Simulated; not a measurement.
Computed results, one entry a study.

### Polarisability and absorbance of two-dimensional TiSe2 (model structure)

The cell holds 3 atoms: 2 Se and 1 Ti. Cell: a = 3.540 Å, b = 3.540 Å, c = 18.100 Å, α = 90.0°, β = 90.0°, γ = 120.0°. All S replaced by Se in a single layer of TiS2. Vacuum lies along c.

```
Se Ti
1.0
     3.53962    0.00000    0.00000
    -1.76981    3.06540    0.00000
     0.00000    0.00000   18.10000
Se Ti
2 1
Direct
  0.66667 0.33333 0.58555
  0.33333 0.66667 0.41445
  0.00000 0.00000 0.50000
```

```
method                    : DFT, PBE, plane-wave PAW, default files, scalar-relativistic, independent-particle optical response without local fields (and 2 further levels or steps)
program                   : unnamed code
settings of one run       : response mesh 21×21×1, line width 0.05 eV, carrier damping 0.05 eV, cutoff 420 eV, Fermi-Dirac occupations, smearing width 0.1 eV, geometry relaxed
cost                      : 3 runs, 62 s in all on 4 threads of Arm Neoverse V2, shared host (the runs of this entry)
notes                     : Values taken over the cell’s volume include its vacuum. The program’s warnings: optics band completion, optics on partly filled bands and structure snapped to symmetry. The Fermi-Dirac width of 0.1 eV acts as an electron temperature of 1200 K in the carriers’ term. The carriers’ damping of 0.05 eV is typed, not computed; it shapes the response at the lowest energies. The run has no spin polarisation; magnetic order or correlation, untested here, could change the spectrum.
gap on the path           : 0 eV
strongest absorbance peak : 1.17 eV
peak absorbance           : 21.5 %
```

At this level (PBE, independent particles) the TiSe2 sheet is metallic or nearly so and absorbs 3.2 % of green light at normal incidence. In the base run the highest peak of the absorbance, the carriers’ rise at the lowest energies apart, is 21.5 % of normally incident light, at 1.17 eV (E ∥ x, up to 12 eV).

[Logs are printed without paths, hosts, clocks, repeated set-up lines and the standing remarks that a program may print on its own settings, such as how far it seeks lower states.]

[Hosts, paths, dates, database ids (printed as entryN), source tags and the programs' standing remarks are cut or masked in the printed files.]
